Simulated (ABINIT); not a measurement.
# A GW chain in ABINIT: In2S3 (R-3c)

Aim: the G0W0 gap of In2S3 (R-3c) on PBEsol, step by step.

Program: ABINIT 10.8.3. Level of theory: PBEsol and many-body steps on it, plane waves. Results are calculated unless marked as measured.

## (1) The starting structure

Symmetry: R-3c, No. 167, trigonal system. Conventional cell: a = 6.561 Å, b = 6.561 Å, c = 17.570 Å, α = 90.00°, β = 90.00°, γ = 120.00°. Nearest to In lie 6 S at 2.51 to 2.75 Å. Nearest to S lie 4 In at 2.51 to 2.75 Å. Farther neighbours and most contacts between anions are not listed.

The cell and positions come from the Crystallography Open Database and are kept as given unless a step says otherwise.

## (2) Ground state

This step: ABINIT 10.8.3; DFT, PBEsol, plane waves, norm-conserving pseudopotentials.

The ground-state density comes first.

run.abi

```
acell 3*1.0 Angstrom
rprim 
  3.280500000020 1.893997558088 5.856666666700
  -3.280500000020 1.893997558088 5.856666666700
  0.000000000000 -3.787995116177 5.856666666700
ntypat 2
znucl 49 16
natom 10
typat 1 1 1 1 2 2 2 2 2 2
xred 
  0.355000000000 0.355000000000 0.355000000000
  0.145000000000 0.145000000000 0.145000000000
  0.645000000000 0.645000000000 0.645000000000
  0.855000000000 0.855000000000 0.855000000000
  0.560000000000 0.940000000000 0.250000000000
  0.250000000000 0.560000000000 0.940000000000
  0.940000000000 0.250000000000 0.560000000000
  0.440000000000 0.060000000000 0.750000000000
  0.750000000000 0.440000000000 0.060000000000
  0.060000000000 0.750000000000 0.440000000000
pp_dirpath "pseudos"
pseudos "In.upf, S.upf"
ecut 33
ngkpt 4 4 4
nshiftk 1
shiftk 0 0 0
kptopt 1
chksymbreak 0
nband 69
occopt 1
tolvrs 1e-08
nstep 60
prtwf 0
indata_prefix "in"
outdata_prefix "out"
tmpdata_prefix "tmp"
```

Started as:

```bash
> OMP_NUM_THREADS=1 mpirun -n 4 abinit run.abi > log
```

Numbers of over 12 decimals in the logs are rounded to 6 here.

The program printed:

```text
.Version 10.8.3 of ABINIT. v10.8.2 released Aug 2026.

 Symmetries : space group R-3 c (#167); Bravais hR (rhombohedral)
================================================================================
 Values of the parameters that define the memory need of the present run
     intxc =       0    ionmov =       0      iscf =       7    lmnmax =       6
     lnmax =       6     mgfft =      72  mpssoang =       3    mqgrid =    3001
     natom =      10  nloc_mem =       1    nspden =       1   nspinor =       1
    nsppol =       1      nsym =      12    n1xccc =    2501    ntypat =       2
    occopt =       1   xclevel =       2
-    mband =          69        mffmem =           1         mkmem =           4
       mpw =       13354          nfft =      373248          nkpt =          13
================================================================================
  Rough estimation (10% accuracy) of disk space for files :
================================================================================

--------------------------------------------------------------------------------
------------- Echo of variables that govern the present computation ------------
--------------------------------------------------------------------------------
 -outvars: echo values of preprocessed input variables --------
            acell      1.8897261259E+00  1.8897261259E+00  1.8897261259E+00 Bohr

      chksymbreak           0
             ecut      3.30000000E+01 Hartree
-          fftalg         312

              ixc     -116133
              kpt      0.00000000E+00  0.00000000E+00  0.00000000E+00
                       2.50000000E-01  0.00000000E+00  0.00000000E+00
                       5.00000000E-01  0.00000000E+00  0.00000000E+00
                       2.50000000E-01  2.50000000E-01  0.00000000E+00
                       5.00000000E-01  2.50000000E-01  0.00000000E+00
                      -2.50000000E-01  2.50000000E-01  0.00000000E+00
                       5.00000000E-01  5.00000000E-01  0.00000000E+00
                       2.50000000E-01  2.50000000E-01  2.50000000E-01
                       5.00000000E-01  2.50000000E-01  2.50000000E-01
                      -2.50000000E-01  2.50000000E-01  2.50000000E-01
                       5.00000000E-01  5.00000000E-01  2.50000000E-01
[...]
kptrlatt        4    0    0      0    4    0      0    0    4
          kptrlen      4.95939724E+01
P           mkmem           4
            natom          10
            nband          69
            ngfft          72      72      72
             nkpt          13
            nstep          60
             nsym          12
           ntypat           2
              occ      2.000000  2.000000  2.000000  2.000000  2.000000  2.000000
                       2.000000  2.000000  2.000000  2.000000  2.000000  2.000000
                       2.000000  2.000000  2.000000  2.000000  2.000000  2.000000
                       2.000000  2.000000  2.000000  2.000000  2.000000  2.000000
                       2.000000  2.000000  2.000000  2.000000  2.000000  2.000000
                       2.000000  2.000000  2.000000  2.000000  2.000000  2.000000
                       2.000000  2.000000  2.000000  2.000000  2.000000  2.000000
                       2.000000  2.000000  2.000000  2.000000  2.000000  2.000000
                       2.000000  2.000000  2.000000  2.000000  2.000000  2.000000
                       2.000000  2.000000  2.000000  2.000000  2.000000  2.000000
                       0.000000  0.000000  0.000000  0.000000  0.000000  0.000000
[...]
prtwf           0
            rprim      3.2805000000E+00  1.8939975581E+00  5.8566666667E+00
[...]
spgroup         167

           tolvrs      1.00000000E-08

             xred      3.5500000000E-01  3.5500000000E-01  3.5500000000E-01
[...]
znucl       49.00000   16.00000

================================================================================

 chkinp: Checking input parameters for consistency.

================================================================================
== DATASET  1 ==================================================================
-   mpi_nproc: 4, omp_nthreads: 1 (-1 if OMP is not activated)

--- !DatasetInfo
iteration_state: {dtset: 1, }
dimensions: {natom: 10, nkpt: 13, mband: 69, nsppol: 1, nspinor: 1, nspden: 1, mpw: 13354, }
cutoff_energies: {ecut:  33.0, pawecutdg:  -1.0, }
electrons: {nelect:   1.20000000E+02, charge:   0.00000000E+00, occopt:   1.00000000E+00, tsmear:   1.00000000E-02, }

 Real(R)+Recip(G) space primitive vectors, cartesian coordinates (Bohr,Bohr^-1):
 R(1)=  6.1992466  3.5791367 11.0674960  G(1)=  0.0806550  0.0465662  0.0301182
 R(2)= -6.1992466  3.5791367 11.0674960  G(2)= -0.0806550  0.0465662  0.0301182
 R(3)=  0.0000000 -7.1582733 11.0674960  G(3)=  0.0000000 -0.0931323  0.0301182
 Unit cell volume ucvol=  1.4733903E+03 bohr^3
 Angles (23,13,12)=  5.61112126E+01  5.61112126E+01  5.61112126E+01 degrees

 getcut: wavevector=  0.0000  0.0000  0.0000  ngfft=  72  72  72
         ecut(hartree)=     33.000   => boxcut(ratio)=   2.11239

--- Pseudopotential description ------------------------------------------------
[...]
lattice_angles: [ 56.111,  56.111,  56.111, ] # degrees, (23, 13, 12)
lattice_volume:   1.4733903E+03
convergence: {deltae:  9.209E-12, res2:  8.828E-10, residm:  1.422E-04, diffor: null, }
etotal    :  -8.63433535E+02
entropy   :   0.00000000E+00
fermie    :   1.74541601E-01
cartesian_stress_tensor: # hartree/bohr^3
- [  9.42242107E-05,   0.00000000E+00,   0.00000000E+00, ]
- [  0.00000000E+00,   9.42242107E-05,   0.00000000E+00, ]
- [  0.00000000E+00,   0.00000000E+00,   1.25633519E-04, ]
pressure_GPa:  -3.0802E+00
xred      :
- [  3.5500E-01,   3.5500E-01,   3.5500E-01, In]
- [  1.4500E-01,   1.4500E-01,   1.4500E-01, In]
- [  6.4500E-01,   6.4500E-01,   6.4500E-01, In]
- [  8.5500E-01,   8.5500E-01,   8.5500E-01, In]
- [  5.6000E-01,   9.4000E-01,   2.5000E-01,  S]
- [  2.5000E-01,   5.6000E-01,   9.4000E-01,  S]
- [  9.4000E-01,   2.5000E-01,   5.6000E-01,  S]
- [  4.4000E-01,   6.0000E-02,   7.5000E-01,  S]
- [  7.5000E-01,   4.4000E-01,   6.0000E-02,  S]
- [  6.0000E-02,   7.5000E-01,   4.4000E-01,  S]
cartesian_forces: # hartree/bohr
- [ -1.51673596E-18,  -1.36884656E-18,  -7.11507102E-03, ]
- [  2.28910372E-18,   1.02190187E-18,   7.11507102E-03, ]
- [  2.28910372E-18,   1.02190187E-18,   7.11507102E-03, ]
- [ -1.51673596E-18,  -7.63758650E-20,  -7.11507102E-03, ]
- [ -1.37691516E-02,   2.47356390E-19,   2.09381106E-19, ]
- [  6.88457582E-03,  -1.19244351E-02,  -6.79150224E-16, ]
- [  6.88457582E-03,   1.19244351E-02,   6.78558778E-16, ]
- [  1.37691516E-02,   5.19342646E-20,   4.68801749E-19, ]
- [ -6.88457582E-03,   1.19244351E-02,   6.78992459E-16, ]
- [ -6.88457582E-03,  -1.19244351E-02,  -6.78732250E-16, ]
force_length_stats: {min:   7.11507102E-03, max:   1.37691516E-02, mean:   1.11075194E-02, }

 Integrated electronic density in atomic spheres:
 ------------------------------------------------
 Atom  Sphere_radius  Integrated_density
[...]
================================================================================

 ----iterations are completed or convergence reached----

 Mean square residual over all n,k,spin=   41.398E-08; max=  14.220E-05
 reduced coordinates (array xred) for   10 atoms
[...]
0.250000000000      0.560000000000      0.940000000000
       0.940000000000      0.250000000000      0.560000000000
       0.440000000000      0.060000000000      0.750000000000
       0.750000000000      0.440000000000      0.060000000000
       0.060000000000      0.750000000000      0.440000000000
 rms dE/dt=  7.3449E-02; max dE/dt=  8.5358E-02; dE/dt below (all hartree)
    1       0.078746020162      0.078746020162      0.078746020162
    2      -0.078746020162     -0.078746020162     -0.078746020162
    3      -0.078746020162     -0.078746020162     -0.078746020162
    4       0.078746020162      0.078746020162      0.078746020162
    5       0.085358365908     -0.085358365908      0.000000000000
    6       0.000000000000      0.085358365908     -0.085358365908
    7      -0.085358365908      0.000000000000      0.085358365908
    8      -0.085358365908      0.085358365908     -0.000000000000
    9      -0.000000000000     -0.085358365908      0.085358365908
   10       0.085358365908     -0.000000000000     -0.085358365908

 cartesian coordinates (angstrom) at end:
[...]
cartesian forces (hartree/bohr) at end:
[...]
frms,max,avg= 6.6833978E-03 1.3769152E-02   0.000E+00  0.000E+00  0.000E+00 h/b

 cartesian forces (eV/Angstrom) at end:
[...]
6      0.354019    -0.613179    -3e-14
    7      0.354019     0.613179     3e-14
    8      0.708038     0.000000     0.000000
    9     -0.354019     0.613179     3e-14
   10     -0.354019    -0.613179    -3e-14
 frms,max,avg= 3.4367413E-01 7.0803825E-01   0.000E+00  0.000E+00  0.000E+00 e/A
 length scales=  1.889726125908  1.889726125908  1.889726125908 bohr
              =  1.000000000000  1.000000000000  1.000000000000 angstroms
 prteigrs : about to open file out_EIG
 Fermi (or HOMO) energy (hartree) =   0.17454   Average Vxc (hartree)=  -0.37989
 Eigenvalues (hartree) for nkpt=  13  k points:
 kpt#   1, nband= 69, wtk=  0.01563, kpt=  0.0000  0.0000  0.0000 (reduced coord)
  -4.03236   -4.03234   -4.03233   -4.03233   -2.50820   -2.50820   -2.50819   -2.50818
  -2.50776   -2.50776   -2.50776   -2.50776   -2.50775   -2.50775   -2.50775   -2.50775
  -0.34647   -0.34647   -0.33800   -0.33800   -0.33155   -0.33155   -0.33029   -0.33029
  -0.32980   -0.32891   -0.32586   -0.32586   -0.32575   -0.32564   -0.32564   -0.32538
  -0.32538   -0.32414   -0.32414   -0.32371   -0.30938   -0.24711   -0.23567   -0.23567
  -0.21174   -0.21174   -0.06773   -0.04840    0.00204    0.01375    0.01375    0.04345
   0.06267    0.06267    0.06772    0.13388    0.13388    0.15636    0.15636    0.16239
   0.16239    0.16292    0.16660    0.16660    0.19223    0.25720    0.28985    0.35348
   0.35348    0.36680    0.36922    0.36922    0.37606
 prteigrs : prtvol=0 or 1, do not print more k-points.

--- !EnergyTerms
iteration_state     : {dtset: 1, }
comment             : Components of total free energy in Hartree
kinetic             :  2.94074530070354E+02
hartree             :  2.99041327159671E+02
xc                  : -1.30547562353670E+02
Ewald energy        : -4.54855236043673E+02
psp_core            :  1.52761478169782E+01
local_psp           : -8.27615772575008E+02
non_local_psp       : -5.88069691456604E+01
total_energy        : -8.63433535071006E+02
total_energy_eV     : -2.34952234205499E+04
band_energy         : -1.05579712254020E+02

 Cartesian components of stress tensor (hartree/bohr^3)
  sigma(1 1)=  9.42242107E-05  sigma(3 2)=  0.00000000E+00
  sigma(2 2)=  9.42242107E-05  sigma(3 1)=  0.00000000E+00
  sigma(3 3)=  1.25633519E-04  sigma(2 1)=  0.00000000E+00

-Cartesian components of stress tensor (GPa)         [Pressure= -3.0802E+00 GPa]
- sigma(1 1)=  2.77217199E+00  sigma(3 2)=  0.00000000E+00
- sigma(2 2)=  2.77217199E+00  sigma(3 1)=  0.00000000E+00
- sigma(3 3)=  3.69626574E+00  sigma(2 1)=  0.00000000E+00

== END DATASET(S) ==============================================================
================================================================================

 -outvars: echo values of variables after computation  --------
           etotal     -8.6343353507E+02
            nband          69
             nkpt          13
          spgroup         167
 [... the other variables as echoed above ...]

 Calculation completed.
```

Elapsed: 3.9 min, on 4 MPI ranks of Arm Neoverse V2, shared host; peak memory 0.77 GiB; 15 min of CPU time.

Numbers from this step:

| Item | Value |
| --- | --- |
| total energy | -23495.2234 eV |
| gap | 0.4814 eV |
| k of the valence top | 0.25, 0, 0 |
| k of the conduction bottom | 0, 0, 0 |
| least direct gap | 0.6974 eV |
| pressure | -3.080 GPa |

The gap is indirect, with the least direct gap 0.22 eV higher.

The cutoff was set for levels, not for stress, so the pressure can be off by some GPa.

(Continued in part 2 of 3.)

[Paths, hosts, dates, memory and timing lines, banners, echoed tables and standing remarks are left out of the program output.]

[Logs are printed without paths, hosts, clocks, repeated set-up lines and the standing remarks that a program may print on its own settings, such as how far it seeks lower states.]

[Runs of the session that timed out or met a known fault of the program may be left out.]

[Hosts, paths, dates, database ids (printed as entryN), source tags and the programs' standing remarks are cut or masked in the printed files.]

[G0W0 gaps are taken among the corrected bands and points alone; a level outside them can change the order at an edge.]

[Where the unnamed code stands beside ABINIT at settings called matched, ABINIT's density can come from a denser mesh and the files from another edition; pairs whose starting gaps differed by over 0.03 eV were left out, so agreement reads better than it is.]
